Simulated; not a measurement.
# Polarisability and absorbance of two-dimensional H2PtO2 (model structure)

Aim: how much light one layer of H2PtO2 (model structure) absorbs, and at which energies. The structure is a model built here, which may or may not match a known phase.

Calculated with an electronic-structure code; DFT, PBE, plane-wave PAW, default files, scalar-relativistic, independent-particle optical response without local fields.

## 1. The starting structure

The cell holds 5 atoms: 1 Pt, 2 O and 2 H. Its edges and angles: a = 3.233 Å, b = 3.233 Å, c = 32.443 Å, α = 90.0°, β = 90.0°, γ = 120.0°. All Ni replaced by Pt in a single layer of NiH2O2. Vacuum lies along c. The height across the vacuum is the one that the program set for its solve, not the one typed.

## 2. Relaxation

Spectra hang on bond lengths, so the cell is first brought to its minimum.

This step: DFT, PBE, plane-wave PAW, default files, scalar-relativistic, relaxation.

input.yaml

```yaml
crystal:
  lattice:
    - [3.23299321, 0.0, 0.0]
    - [-1.6164966, 2.79985425, 0.0]
    - [0.0, 0.0, 20.1794844]
  atoms:
    - { symbol: Pt, position: [0.33333333, 0.66666667, 0.5] }
    - { symbol: O, position: [0.0, 0.0, 0.55081156] }
    - { symbol: O, position: [0.66666667, 0.33333333, 0.44918844] }
    - { symbol: H, position: [0.0, 0.0, 0.60707482] }
    - { symbol: H, position: [0.66666667, 0.33333333, 0.39292518] }
  periodic: [true, true, false]
kpoints:
  mp_grid: { grid: [9, 9, 1] }
scf:
  occupations: { method: fermi_dirac, width: 0.05 }
hamiltonian:
  xc: pbe
  pseudopotentials: { kind: paw }
output:
  forces: true
  stress: true
relax:
  f_tol: 0.02
  max_steps: 50
  cell: {}
```

Command:

```sh
dft run input.yaml --threads 4 --pin off --max-ram 8192MiB --backend cpu --events-out ev --progress --plain --runs-dir out
```

Numbers of over 12 decimals in the logs are rounded to 6 here.

Log:

```text
Warning: crystal.periodic: the lattice vector that does not repeat stood 0.000° off the slab's normal, 20.179 Å along it as the deck builds it. The run solves the slab on a vector along the normal, 32.443 Å long, with every atom where it was (on the deck's vector they left 15.86 Å outside them, and the widest stretch free of ions among them is 1.14 Å). A fractional position that the run reports is one of the run's ce [...]
crystal.periodic: the lattice vector that does not repeat stood 0.000° off the slab's normal, 20.179 Å along it as the deck builds it. The run solves the slab on a vector along the normal, 32.443 Å long, with every atom where it was (on the deck's vector they left 15.86 Å outside them, and the widest stretch free of ions among them is 1.14 Å). A fractional position that the run reports is one of the run's cell, which [...]
Engine: dft, x86_64-unknown-linux-gnu
Pseudopotentials: kind: paw
Pseudopotential: Pt, paw, valence charge 18, recommended cutoff 420 eV (normal), Pt.paw
Pseudopotential: O, paw, valence charge 6, recommended cutoff 420 eV (normal), O.paw
Pseudopotential: H, paw, valence charge 1, recommended cutoff 420 eV (normal), H.paw
Functional definition: PBE
  parameter kappa = 0.804
  parameter beta = 0.066725
  exchange = pbe_x(kappa = kappa, mu = beta*pi^2/3)
  correlation = pbe_c(beta = beta)
Crystal: 5 atoms, lattice volume = 293.670 Å³
Basis set: ecut = 420 eV, 5833 PW (Γ), exchange–correlation on 48×48×450 points (8 copies of the dense FFT grid, shifted against one another)
Bands: 21, of which v1, the nominal top of the filled ones, is band 16 counted from 1 (15 counted from 0)
Symmetry: 12 space group operations
Space group: P-3m1 (ITA 164), of the structure as read, at distance tolerance 6.6e-5 Å
k-points: 12 of 81
Non-local potential: Pt, projectors of the file, l = 0: 3, l = 1: 2, l = 2: 2, l = 3: 1
Non-local potential: O, projectors of the file, l = 0: 2, l = 1: 2, l = 2: 1
Non-local potential: H, projectors of the file, l = 0: 2, l = 1: 1
PAW form: soft (Blöchl's): semilocal exchange-correlation on the pseudo side does not see the compensation charge
PAW one-centre angular grid: Pt, 590 points (default); XC on 64 Gauss nodes
PAW one-centre angular grid: O, 110 points (default); XC on 64 Gauss nodes
PAW one-centre angular grid: H, 110 points (default); XC on 64 Gauss nodes
Initial density: superposition of atomic densities (neutral atoms: chi_scale 0, normalization atom), corrected by the library's trained network
Initial wavefunctions: pseudopotential atomic-orbital guess
Functional: x = pbe(κ = 0.804, μ = 0.219515), c = pbe(β = 0.066725)
SCF iter   1: F=—  HF=-13684.726520 eV  |F-HF|=—  |Δ(HF+E_count)|=         —  Δρ=7.97e-3  dr2=7.33e-1  ethr=1.77e-3  ⟨swp⟩=9.8  Hψ=1645  notcnv=0
preconditioner: auto → LDOS  [metal: Δε(μ)=0.062 eV  Ē_g=10.795 eV  σ=0.050 eV  W_gap=0.30  n_scr=18 (ndim 8)  ℏωp=10.6 eV  f_vac=0.791  D(μ)=3.18/eV (n_scr^D=14)  β→1.0]
SCF iter   2: F=—  HF=-13684.655453 eV  |F-HF|=—  |Δ(HF+E_count)|=   7.11e-2  Δρ=3.15e-3  dr2=5.23e-2  ethr=1.77e-3  ⟨swp⟩=2.8  Hψ=414  notcnv=0
SCF iter   3: F=—  HF=-13684.666515 eV  |F-HF|=—  |Δ(HF+E_count)|=   1.11e-2  Δρ=1.50e-3  dr2=1.60e-2  ethr=1.63e-4  ⟨swp⟩=4.7  Hψ=517  notcnv=0
SCF iter   4: F=—  HF=-13684.665331 eV  |F-HF|=—  |Δ(HF+E_count)|=   1.18e-3  Δρ=4.50e-4  dr2=1.92e-3  ethr=5.00e-5  ⟨swp⟩=3.2  Hψ=455  notcnv=0
SCF iter   5: F=—  HF=-13684.665242 eV  |F-HF|=—  |Δ(HF+E_count)|=   8.93e-5  Δρ=8.24e-5  dr2=9.42e-5  ethr=5.99e-6  ⟨swp⟩=2.9  Hψ=427  notcnv=0
SCF iter   6: F=—  HF=-13684.665074 eV  |F-HF|=—  |Δ(HF+E_count)|=   1.68e-4  Δρ=3.94e-5  dr2=8.30e-6  ethr=2.94e-7  ⟨swp⟩=3.2  Hψ=502  notcnv=0
SCF iter   7: F=—  HF=-13684.665074 eV  |F-HF|=—  |Δ(HF+E_count)|=   2.41e-7  Δρ=1.30e-5  dr2=8.50e-7  ethr=2.59e-8  ⟨swp⟩=3.0  Hψ=486  notcnv=0
SCF iter   8: F=—  HF=-13684.665075 eV  |F-HF|=—  |Δ(HF+E_count)|=   1.24e-6  Δρ=3.54e-6  dr2=1.02e-7  ethr=3.13e-10  ⟨swp⟩=6.7  Hψ=1154  notcnv=0
SCF iter   9: F=-13684.665075 eV  HF=-13684.665075 eV  |F-HF|=1.76e-8  |Δ(HF+E_count)|=   1.78e-8  Δρ=1.17e-6  dr2=9.62e-9  ethr=3.13e-10  ⟨swp⟩=4.9  Hψ=830  notcnv=0
SCF 1 converged in 9 iterations: F = -13684.665075 eV  dr2 = 9.62e-9
  greatest PAW one-centre occupation: 1.000 electrons in one spin orbital (limit 2), on the Pt atom at site 0 (counted from 0), in its partial waves of l = 0
relax step   1: F+E_penalty+E_count = -13684.66507476 eV  Δ(F+E_penalty+E_count) = +0.000e0 eV  max|allowed force component| = 3.725e0 eV/Å  Δτ_max = 0.0000 Å  P = +12.346 N/m  Ω = 293.670 Å³  fix = [c, alpha, beta]  reactions: c +0.000 N/m  (9 SCF iters, dr2 threshold 1.00e-7 eV, accepted)
Crystal: 5 atoms, lattice volume = 322.981 Å³
Basis set: ecut = 420 eV, 6325 PW (Γ), exchange–correlation on 48×48×450 points (8 copies of the dense FFT grid, shifted against one another)
Initial density: handed on by an earlier stage of this run
Initial wavefunctions: those handed on with the density
iter 1 solved again at ethr=1.33e-3 eV; its pass at ethr=3.10e-3 eV (dr2=4.26e-1 eV) is discarded
SCF iter   1: F=—  HF=-13685.583604 eV  |F-HF|=—  |Δ(HF+E_count)|=         —  Δρ=9.67e-3  dr2=4.32e-1  ethr=1.33e-3  ⟨swp⟩=1.7  Hψ=1863  notcnv=0
preconditioner: auto → LDOS  [metal: Δε(μ)=0.068 eV  Ē_g=10.974 eV  σ=0.050 eV  W_gap=0.33  n_scr=18 (ndim 8)  ℏωp=10.1 eV  f_vac=0.800  D(μ)=2.81/eV (n_scr^D=12)  β→1.0]
SCF iter   2: F=—  HF=-13685.519008 eV  |F-HF|=—  |Δ(HF+E_count)|=   6.46e-2  Δρ=4.32e-3  dr2=5.56e-2  ethr=1.33e-3  ⟨swp⟩=4.2  Hψ=699  notcnv=0
SCF iter   3: F=—  HF=-13685.513806 eV  |F-HF|=—  |Δ(HF+E_count)|=   5.20e-3  Δρ=1.53e-3  dr2=1.38e-2  ethr=1.74e-4  ⟨swp⟩=3.6  Hψ=578  notcnv=0
SCF iter   4: F=—  HF=-13685.514651 eV  |F-HF|=—  |Δ(HF+E_count)|=   8.45e-4  Δρ=6.30e-4  dr2=9.38e-4  ethr=4.32e-5  ⟨swp⟩=2.7  Hψ=447  notcnv=0
SCF iter   5: F=—  HF=-13685.514948 eV  |F-HF|=—  |Δ(HF+E_count)|=   2.97e-4  Δρ=1.57e-4  dr2=1.60e-4  ethr=2.93e-6  ⟨swp⟩=2.9  Hψ=462  notcnv=0
SCF iter   6: F=—  HF=-13685.514808 eV  |F-HF|=—  |Δ(HF+E_count)|=   1.40e-4  Δρ=7.78e-5  dr2=1.93e-5  ethr=5.01e-7  ⟨swp⟩=2.2  Hψ=444  notcnv=0
SCF iter   7: F=—  HF=-13685.514808 eV  |F-HF|=—  |Δ(HF+E_count)|=   1.91e-7  Δρ=2.82e-5  dr2=5.13e-6  ethr=6.02e-8  ⟨swp⟩=2.6  Hψ=472  notcnv=0
SCF iter   8: F=—  HF=-13685.514807 eV  |F-HF|=—  |Δ(HF+E_count)|=   4.21e-7  Δρ=1.16e-5  dr2=1.65e-6  ethr=1.60e-8  ⟨swp⟩=3.0  Hψ=457  notcnv=0
SCF iter   9: F=-13685.514807 eV  HF=-13685.514807 eV  |F-HF|=5.29e-8  |Δ(HF+E_count)|=   2.72e-7  Δρ=4.77e-6  dr2=2.58e-7  ethr=1.56e-9  ⟨swp⟩=4.7  Hψ=1077  notcnv=0
[...]
[... from here on, the SCF cycles and remarks between the steps are left out ...]
relax step   4: F+E_penalty+E_count = -13685.81423149 eV  Δ(F+E_penalty+E_count) = -2.994e-1 eV  max|allowed force component| = 1.198e0 eV/Å  Δτ_max = 0.0945 Å  P = +3.444 N/m  Ω = 336.902 Å³  energy of the carried Pulay correction = -2.699e-2 eV  fix = [c, alpha, beta]  reactions: c +0.000 N/m  (12 SCF iters, accepted)
relax step   5: F+E_penalty+E_count = -13685.92922108 eV  Δ(F+E_penalty+E_count) = -1.150e-1 eV  max|allowed force component| = 7.937e-1 eV/Å  Δτ_max = 0.0790 Å  P = +1.080 N/m  Ω = 352.813 Å³  energy of the carried Pulay correction = -3.602e-2 eV  fix = [c, alpha, beta]  reactions: c +0.000 N/m  (7 SCF iters, dr2 threshold 5.00e-7 eV, accepted)
relax step   6: F+E_penalty+E_count = -13685.95785294 eV  Δ(F+E_penalty+E_count) = -2.863e-2 eV  max|allowed force component| = 2.453e-1 eV/Å  Δτ_max = 0.0954 Å  P = -0.570 N/m  Ω = 365.828 Å³  energy of the carried Pulay correction = -4.308e-2 eV  fix = [c, alpha, beta]  reactions: c -0.000 N/m  (7 SCF iters, dr2 threshold 5.00e-7 eV, accepted)
relax step   7: F+E_penalty+E_count = -13685.96265132 eV  Δ(F+E_penalty+E_count) = -4.798e-3 eV  max|allowed force component| = 1.210e-2 eV/Å  Δτ_max = 0.0165 Å  P = +0.131 N/m  Ω = 362.200 Å³  energy of the carried Pulay correction = -4.114e-2 eV  fix = [c, alpha, beta]  reactions: c +0.000 N/m  (6 SCF iters, dr2 threshold 5.00e-7 eV, accepted)
relax step   8: F+E_penalty+E_count = -13685.96240465 eV  Δ(F+E_penalty+E_count) = +2.467e-4 eV  max|allowed force component| = 1.446e-3 eV/Å  Δτ_max = 0.0018 Å  P = +0.008 N/m  Ω = 362.803 Å³  energy of the carried Pulay correction = -4.146e-2 eV  fix = [c, alpha, beta]  reactions: c +0.000 N/m  (5 SCF iters, dr2 threshold 2.08e-8 eV, accepted)
relax step   9: F+E_penalty+E_count = -13686.11778548 eV  Δ(F+E_penalty+E_count) = -1.554e-1 eV  max|allowed force component| = 1.772e-2 eV/Å  Δτ_max = 0.0000 Å  P = +2.149 N/m  Ω = 362.803 Å³  fix = [c, alpha, beta]  reactions: c +0.000 N/m  stress off target by 2.15e0 N/m on what of the cell is left free  SCF on the basis re-selected at this cell (its energy is not comparable with the rows above)  (9 SCF iters)
relax step  10: F+E_penalty+E_count = -13686.13950711 eV  Δ(F+E_penalty+E_count) = -2.172e-2 eV  max|allowed force component| = 8.167e-2 eV/Å  Δτ_max = 0.0396 Å  P = +0.622 N/m  Ω = 374.365 Å³  energy of the carried Pulay correction = -7.575e-3 eV  fix = [c, alpha, beta]  reactions: c +0.000 N/m  (6 SCF iters, dr2 threshold 5.00e-7 eV, accepted)
relax step  11: F+E_penalty+E_count = -13686.13775197 eV  Δ(F+E_penalty+E_count) = +1.755e-3 eV  max|allowed force component| = 1.256e-1 eV/Å  Δτ_max = 0.0061 Å  P = -0.183 N/m  Ω = 378.921 Å³  energy of the carried Pulay correction = -1.106e-2 eV  fix = [c, alpha, beta]  reactions: c -0.000 N/m  (5 SCF iters, dr2 threshold 4.71e-7 eV, accepted)
relax step  12: F+E_penalty+E_count = -13686.13865681 eV  Δ(F+E_penalty+E_count) = -9.048e-4 eV  max|allowed force component| = 5.571e-3 eV/Å  Δτ_max = 0.0035 Å  P = -0.002 N/m  Ω = 378.289 Å³  energy of the carried Pulay correction = -1.056e-2 eV  fix = [c, alpha, beta]  reactions: c -0.000 N/m  (4 SCF iters, dr2 threshold 5.00e-7 eV, accepted)
iter 1 solved again at ethr=2.72e-7 eV; its pass at ethr=3.10e-3 eV (dr2=8.71e-5 eV) is discarded
SCF iter   1: F=—  HF=-13686.147613 eV  |F-HF|=—  |Δ(HF+E_count)|=         —  Δρ=1.79e-4  dr2=1.49e-5  ethr=2.72e-7  ⟨swp⟩=4.8  Hψ=2526  notcnv=0
preconditioner: auto → LDOS  [metal: Δε(μ)=0.099 eV  Ē_g=10.278 eV  σ=0.050 eV  W_gap=0.46  n_scr=18 (ndim 8)  ℏωp=9.4 eV  f_vac=0.834  D(μ)=1.95/eV (n_scr^D=8)  β→1.0]
SCF iter   2: F=—  HF=-13686.149974 eV  |F-HF|=—  |Δ(HF+E_count)|=   2.36e-3  Δρ=4.64e-5  dr2=4.92e-6  ethr=4.66e-8  ⟨swp⟩=3.3  Hψ=571  notcnv=0
SCF iter   3: F=—  HF=-13686.149964 eV  |F-HF|=—  |Δ(HF+E_count)|=   9.28e-6  Δρ=1.05e-5  dr2=5.35e-7  ethr=1.54e-8  ⟨swp⟩=2.2  Hψ=432  notcnv=0
SCF iter   4: F=—  HF=-13686.149968 eV  |F-HF|=—  |Δ(HF+E_count)|=   3.35e-6  Δρ=6.68e-6  dr2=1.30e-7  ethr=1.67e-9  ⟨swp⟩=3.3  Hψ=518  notcnv=0
SCF iter   5: F=—  HF=-13686.149968 eV  |F-HF|=—  |Δ(HF+E_count)|=   5.74e-7  Δρ=1.39e-6  dr2=8.71e-9  ethr=4.07e-10  ⟨swp⟩=2.1  Hψ=364  notcnv=0
SCF iter   6: F=—  HF=-13686.149968 eV  |F-HF|=—  |Δ(HF+E_count)|=   1.52e-7  Δρ=2.74e-7  dr2=1.91e-10  ethr=2.72e-11  ⟨swp⟩=3.0  Hψ=465  notcnv=0
SCF iter   7: F=-13686.149968 eV  HF=-13686.149968 eV  |F-HF|=6.66e-10  |Δ(HF+E_count)|=   8.07e-9  Δρ=5.33e-8  dr2=8.64e-12  ethr=1.00e-12  ⟨swp⟩=8.9  Hψ=1564  notcnv=0
SCF 13 converged in 7 iterations: F = -13686.149968 eV  dr2 = 8.64e-12
relax step  13: F+E_penalty+E_count = -13686.14996838 eV  Δ(F+E_penalty+E_count) = -1.131e-2 eV  max|allowed force component| = 7.639e-3 eV/Å  Δτ_max = 0.0000 Å  P = +0.043 N/m  Ω = 378.289 Å³  fix = [c, alpha, beta]  reactions: c +0.000 N/m  stress off target by 4.30e-2 N/m on what of the cell is left free  SCF on the basis re-selected at this cell (its energy is not comparable with the rows above)  (7 SCF iters)
basis re-selected at this cell: Δ(F+E_penalty+E_count) = -1.131e-2 eV, ΔP = +0.045 N/m vs the last step (what re-selecting the basis moved, of the pressure what is left beyond the Pulay correction that the steps carried, after the strain that the cell walked since its last selection, with what the two solves' SCF thresholds leave and, on support functions, any second-order correction that the steps lacked; it is no m [...]
SCF converged after 7 iterations
Free energy (F): -13686.149968 eV
Harris-Foulkes:  -13686.149968 eV  (|F-HF|=6.66e-10)
Internal energy: -13686.134186 eV  (E = F + TS)
E sigma→0 (E₀):  -13686.142077 eV
Entropy (-TS):   -0.015782 eV (-3.156 meV/atom)
Fermi energy:    -2.290768 eV
--- Per-component energies (eV) ---
  E_band       = -764.540216
  E_kinetic    = 1010.576512
  E_local      = -60331.076595  (includes V_loc(G=0)·N_el)
  E_nonlocal   = 302.370634
  E_hartree    = 29561.145516
  E_xc         = -422.874196
  E_vxc        = -508.253041  (∫ρ·V_xc dr)
  E_paw        = -9770.961905  (= ΣΔE_a)
  E_vpaw       = -360.451149  (= ΣTr[D̂ρ^β])
  E_aug_tail   = 0.002444  (compensation charges beyond the density's cutoff)
  E_ewald      = 25964.683404
  E_smearing   = -0.015782  (= −TS)
  E_closure    = 0.000000  (closes the sum)
  Σ components = -13686.149968   (vs F -13686.149968, Δ=0.00e0)
--- Forces (eV/Å), atoms counted from 1 ---
  atom   1  Pt    -0.00000000     0.00000000     0.00000000
  atom   2  O     -0.00000000     0.00000000     0.00763891
  atom   3  O      0.00000000    -0.00000000    -0.00763891
  atom   4  H      0.00000000     0.00000000    -0.00462909
  atom   5  H      0.00000000     0.00000000     0.00462909
  max |Σ_I F_I| component: 9.18e-18 eV/Å
--- 2D stress c σ (N/m, compression-positive) ---
        0.043023      -0.000000       0.000000
       -0.000000       0.043023      -0.000000
        0.000000      -0.000000       0.000000
  P = ½ c Tr σ = 0.0430 N/m
--- Relaxed structure (11 steps of the walk, 10 accepted, 2 SCFs on fresh bases) ---
  F+E_penalty+E_count = -13686.14996838 eV   max|allowed force component| = 7.639e-3 eV/Å   (the final SCF, on the basis selected at the relaxed cell)
  cell:  # Å, volume = 378.2891 Å³
    - [3.669332, -3.276359973234275e-9, 0]
    - [-1.834666, 3.177735, 0]
    - [0, 0, 32.442859]
  atoms:
    - { symbol: Pt, position: [0.333333, 0.666667, 0.311000] }
    - { symbol: O, position: [-1.998401430378322e-17, 6.595681496301546e-18, 0.334810] }
    - { symbol: O, position: [0.666667, 0.333333, 0.287191] }
    - { symbol: H, position: [-1.998401430191342e-17, 8.409202195551305e-18, 0.364922] }
    - { symbol: H, position: [0.666667, 0.333333, 0.257079] }
```

It took 11 s on 4 threads of Intel Xeon 6975P-C (Granite Rapids), shared host; peak memory 0.75 GiB; 38 s of CPU time.

With the open boundary the program solves in a cell lengthened to 32.4 Å along the normal; volumes below are of that cell.

The steps of the relaxation:

```csv
step,energy less that of the first step (eV),largest force component (eV/Å),volume (Å³)
1,0.0000,3.7250,293.67
2,-0.8497,2.3442,322.98
3,-0.5919,6.6122,334.07
4,-1.1492,1.1978,336.90
5,-1.2641,0.7937,352.81
6,-1.2928,0.2453,365.83
7,-1.2976,0.0121,362.20
8,-1.2973,0.0014,362.80
9*,-1.4527,0.0177,362.80
10,-1.4744,0.0817,374.37
11,-1.4727,0.1256,378.92
12,-1.4736,0.0056,378.29
13*,-1.4849,0.0076,378.29
```

Relaxation steps marked * repeat the geometry before them on a plane-wave basis chosen anew for their cell, so energy and pressure can jump there. Relaxation step 3 was tried and not accepted.

Forces are held to the 12 operations that the run works with; a distortion that breaks them can't arise in this run.

```csv
cell as run,before,after,change
a (Å),3.233,3.669,+13.5 %
b (Å),3.233,3.669,+13.5 %
```

The atoms that moved most (Å, along periodic axes as changes of fractional coordinates times the final cell, across vacuum about the mean position):

```csv
atom,dx,dy,dz,length
H4,0.000,0.000,-0.411,0.411
H5,0.000,0.000,0.411,0.411
O3,0.000,0.000,0.253,0.253
O2,0.000,0.000,-0.253,0.253
```

The relaxation ends with a largest force component of 0.0076 eV/Å.

[end of part 1 of 2]

[Logs are printed without paths, hosts, clocks, repeated set-up lines and the standing remarks that a program may print on its own settings, such as how far it seeks lower states.]

[Hosts, paths, dates, database ids (printed as entryN), source tags and the programs' standing remarks are cut or masked in the printed files.]
